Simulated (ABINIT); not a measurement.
# SiC (Moissanite): one start, several treatments of the self-energy, part 3 of 3

How much does the gap of SiC (Moissanite) depend on the approximation to the self-energy?

ABINIT 10.8.3.22 (patched build); LDA and many-body steps on it, plane waves. Known limits of the many-body steps: not at the basis limit; coarse k mesh.

So far. Step 10 (One-shot Hartree-Fock): Against G0W0 in ABINIT (3×3×2 mesh, 65 bands, screening to 152.4 eV, Godby-Needs plasmon pole), the gap moves by +6.311 eV. Step 12 (G0W0, contour deformation): Against G0W0 in ABINIT (3×3×2 mesh, 65 bands, screening to 152.4 eV, Godby-Needs plasmon pole), the gap moves by +0.047 eV.

**13. Screening, 3×3×2 mesh, 65 bands, screening to 152.4 eV**

This step: RPA screening on LDA, plane waves, norm-conserving pseudopotentials.

Contents of run.abi:

```
acell 3*1.0 Angstrom
rprim 
  3.075999999976 0.000000000005 0.000000000000
  -1.537999999993 2.663894142018 0.000000000000
  0.000000000000 0.000000000000 5.048000000000
ntypat 2
znucl 14 6
natom 4
typat 1 1 2 2
xred 
  0.333333333333 0.666666666667 0.000000000000
  0.666666666667 0.333333333333 0.500000000000
  0.333333333333 0.666666666667 0.385000000000
  0.666666666667 0.333333333333 0.885000000000
pp_dirpath "pseudos"
pseudos "Si.upf, C.upf"
ecut 37
ngkpt 3 3 2
nshiftk 1
shiftk 0 0 0
kptopt 1
chksymbreak 0
istwfk *1
occopt 1
irdwfk 1
optdriver 3
nband 65
ecuteps 5.6
inclvkb 2
awtr 1
symchi 1
gwcalctyp 1
nfreqre 0
nfreqim 16
indata_prefix "in"
outdata_prefix "out"
tmpdata_prefix "tmp"
```

Run with:

```sh
> abinit run.abi > log
```

Numbers of over 12 decimals in the logs are rounded to 6 here.

The program printed:

```text
.Version 10.8.3.22 of ABINIT. v10.8.2 released Aug 2026.

 Symmetries : space group P6_3 m c (#186); Bravais hP (primitive hexag.)
[... echo of the input left out ...]
== DATASET  1 ==================================================================
-   mpi_nproc: 1, omp_nthreads: -1 (-1 if OMP is not activated)

--- !DatasetInfo
iteration_state: {dtset: 1, }
dimensions: {natom: 4, nkpt: 6, mband: 65, nsppol: 1, nspinor: 1, nspden: 1, mpw: 3018, }
cutoff_energies: {ecut:  37.0, pawecutdg:  -1.0, }
[...]
No. of calculated frequencies >  15, stop printing
 For q-point:  0.000010 0.000020 0.000030
  dielectric constant =   8.8023
  dielectric constant without local fields =   9.6360

  Average fulfillment of the sum rule on Im[epsilon] for q-point    1 :     72.98  [%]
[... wings left out ...]
  q-point number  2        q = ( 0.333333, 0.000000, 0.000000) [r.l.u.]
--------------------------------------------------------------------------------
[... chi0 elements left out ...]
  [... further frequencies ...]

 No. of calculated frequencies >  15, stop printing
  Average fulfillment of the sum rule on Im[epsilon] for q-point    2 :     79.06  [%]

 [... 4 further q-points ...]
```

Elapsed: 17 s, on 1 MPI rank of Arm Neoverse V2, shared host; peak memory 0.18 GiB.

This step gave:

| Property | Result |
| --- | --- |
| ε∞ with local fields, on this mesh, along the program's q direction | 8.802 |
| the same without local fields | 9.636 |
| plasma frequency | 23.09 eV |
| plane waves in the screening matrix | 161 |

**14. G0W0, analytic continuation**

This step: G0W0 on LDA, plane waves, norm-conserving pseudopotentials.

Edit run.abi of step 13 so:

```diff
@@ -25,11 +25,20 @@
 irdwfk 1
-optdriver 3
+optdriver 4
 nband 65
+gwcalctyp 1
+ecutsigx 37
+symsigma 1
+nkptgw 3
+kptgw 
+  0.0000000000 0.0000000000 0.0000000000
+  0.3333333333 0.3333333333 0.0000000000
+  0.3333333333 0.0000000000 0.0000000000
+bdgw 
+  6 10
+  7 10
+  7 10
 ecuteps 5.6
-inclvkb 2
-awtr 1
-symchi 1
-gwcalctyp 1
-nfreqre 0
-nfreqim 16
+irdscr 1
+nomegasi 12
+omegasimax 25 eV
 indata_prefix "in"
```

Run with:

```sh
> abinit run.abi > log
```

The program printed:

```text
.Version 10.8.3.22 of ABINIT. v10.8.2 released Aug 2026.

 Symmetries : space group P6_3 m c (#186); Bravais hP (primitive hexag.)
[... echo of the input left out ...]
== DATASET  1 ==================================================================
-   mpi_nproc: 1, omp_nthreads: -1 (-1 if OMP is not activated)

--- !DatasetInfo
iteration_state: {dtset: 1, }
dimensions: {natom: 4, nkpt: 6, mband: 65, nsppol: 1, nspinor: 1, nspden: 1, mpw: 3018, }
cutoff_energies: {ecut:  37.0, pawecutdg:  -1.0, }
[...]
Band     E0 <VxcDFT>   SigX SigC(E0)      Z dSigC/dE  Sig(E)    E-E0       E
[...]
10   3.655 -11.492  -6.132  -4.364   0.805  -0.242 -10.694   0.799   4.454
       10   0.000   0.000   0.000  -0.034  -0.018  -0.028  -0.049  -0.049  -0.049

== END DATASET(S) ==============================================================
================================================================================

 -outvars: echo values of variables after computation  --------
           etotal      0.0000000000E+00
            nband          65
             nkpt           6
          spgroup         186
 [... the other variables as echoed above ...]

 Calculation completed.
```

It took 10 s on 1 MPI rank; peak memory 0.22 GiB.

Numbers from this step:

| Property | Result |
| --- | --- |
| G0W0 gap on the points computed | 2.825 eV |
| starting gap on the mesh | 2.222 eV |
| k of the valence top | 0, 0, 0 |
| k of the conduction bottom | 0.3333, 0.3333, 0 |
| least direct G0W0 gap on the computed points | 5.26 eV |

Against G0W0 in ABINIT (3×3×2 mesh, 65 bands, screening to 152.4 eV, Godby-Needs plasmon pole), the gap moves by −0.007 eV.

**15. Side by side**

Times are wall times on 1 MPI rank of Arm Neoverse V2, shared host, good to a factor of about two. A run's time includes the screening step that it read.

```csv
run,mesh,bands,screening cutoff (eV),DFT gap (eV),gap on the mesh (eV),direct (eV),ε∞ used,time
"G0W0, Godby-Needs plasmon pole",3×3×2,65,152.4,2.222,2.832,5.242,8.80,18 s
"G0W0, Hybertsen-Louie plasmon pole",3×3×2,65,152.4,2.222,2.821,5.279,8.80,18 s
"G0W0, von der Linden-Horsch plasmon pole",3×3×2,65,152.4,2.222,2.770,5.226,8.80,14 s
"G0W0, Engel-Farid plasmon pole",3×3×2,65,152.4,2.222,2.868,5.293,8.80,14 s
one-shot SEX,3×3×2,65,152.4,2.222,0.972,4.083,8.80,11 s
one-shot COHSEX,3×3×2,65,152.4,2.222,3.854,6.228,8.80,11 s
one-shot Hartree-Fock,3×3×2,-,-,2.222,9.143,12.359,-,1.9 s
"G0W0, contour deformation",3×3×2,65,152.4,2.222,2.879,5.277,8.82,18 s
"G0W0, analytic continuation",3×3×2,65,152.4,2.222,2.825,5.260,8.80,27 s
```

**16. Results**

```
G0W0, Godby-Needs plasmon pole           : 2.832 eV
G0W0, Hybertsen-Louie plasmon pole       : 2.821 eV
G0W0, von der Linden-Horsch plasmon pole : 2.770 eV
G0W0, Engel-Farid plasmon pole           : 2.868 eV
one-shot SEX                             : 0.972 eV
one-shot COHSEX                          : 3.854 eV
one-shot Hartree-Fock                    : 9.143 eV
G0W0, contour deformation                : 2.879 eV
G0W0, analytic continuation              : 2.825 eV
known limits                             : not at the basis limit; coarse k mesh
```

G0W0, Hybertsen-Louie plasmon pole: −0.011 eV against G0W0, Godby-Needs plasmon pole. G0W0, von der Linden-Horsch plasmon pole: −0.062 eV against G0W0, Godby-Needs plasmon pole. G0W0, Engel-Farid plasmon pole: +0.036 eV against G0W0, Godby-Needs plasmon pole. One-shot SEX: −1.860 eV against G0W0, Godby-Needs plasmon pole. One-shot COHSEX: +1.022 eV against G0W0, Godby-Needs plasmon pole. One-shot Hartree-Fock: +6.311 eV against G0W0, Godby-Needs plasmon pole. G0W0, contour deformation: +0.047 eV against G0W0, Godby-Needs plasmon pole. G0W0, analytic continuation: −0.007 eV against G0W0, Godby-Needs plasmon pole. Bare exchange alone opens the gap to 9.14 eV; against G0W0, correlation takes back 6.31 eV. Static COHSEX lies above G0W0: it lacks the factor Z and overstates the Coulomb hole of the filled states. Against experiment, by G0W0, Godby-Needs plasmon pole: the gap of 2.83 eV lies −0.50 eV from the measured 3.33 eV (kind not stated, quoted 2020). These are gaps on the mesh, at modest bands and cutoff. The calculation has static nuclei and no excitons; a measured gap holds zero-point and thermal motion, which mostly lowers it. Bands and cutoff are finite, so the gap is not at the basis limit. The miss can reach some tenths of an eV and take either sign; the mesh is an error of its own. In the G0W0 runs levels were corrected at 3 k points alone, so a gap called «on the mesh» is the least over those, and an edge elsewhere would be missed. The 3×3×2 mesh is coarse for this cell, which bears on the long-range parts of exchange and screening.

[Paths, hosts, dates, memory and timing lines, banners, echoed tables and standing remarks are left out of the program output.]

[Logs are printed without paths, hosts, clocks, repeated set-up lines and the standing remarks that a program may print on its own settings, such as how far it seeks lower states.]

[Runs of the session that timed out or met a known fault of the program may be left out.]

[Hosts, paths, dates, database ids (printed as entryN), source tags and the programs' standing remarks are cut or masked in the printed files.]

[G0W0 gaps are taken among the corrected bands and points alone; a level outside them can change the order at an edge.]

[Where the unnamed code stands beside ABINIT at settings called matched, ABINIT's density can come from a denser mesh and the files from another edition; pairs whose starting gaps differed by over 0.03 eV were left out, so agreement reads better than it is.]
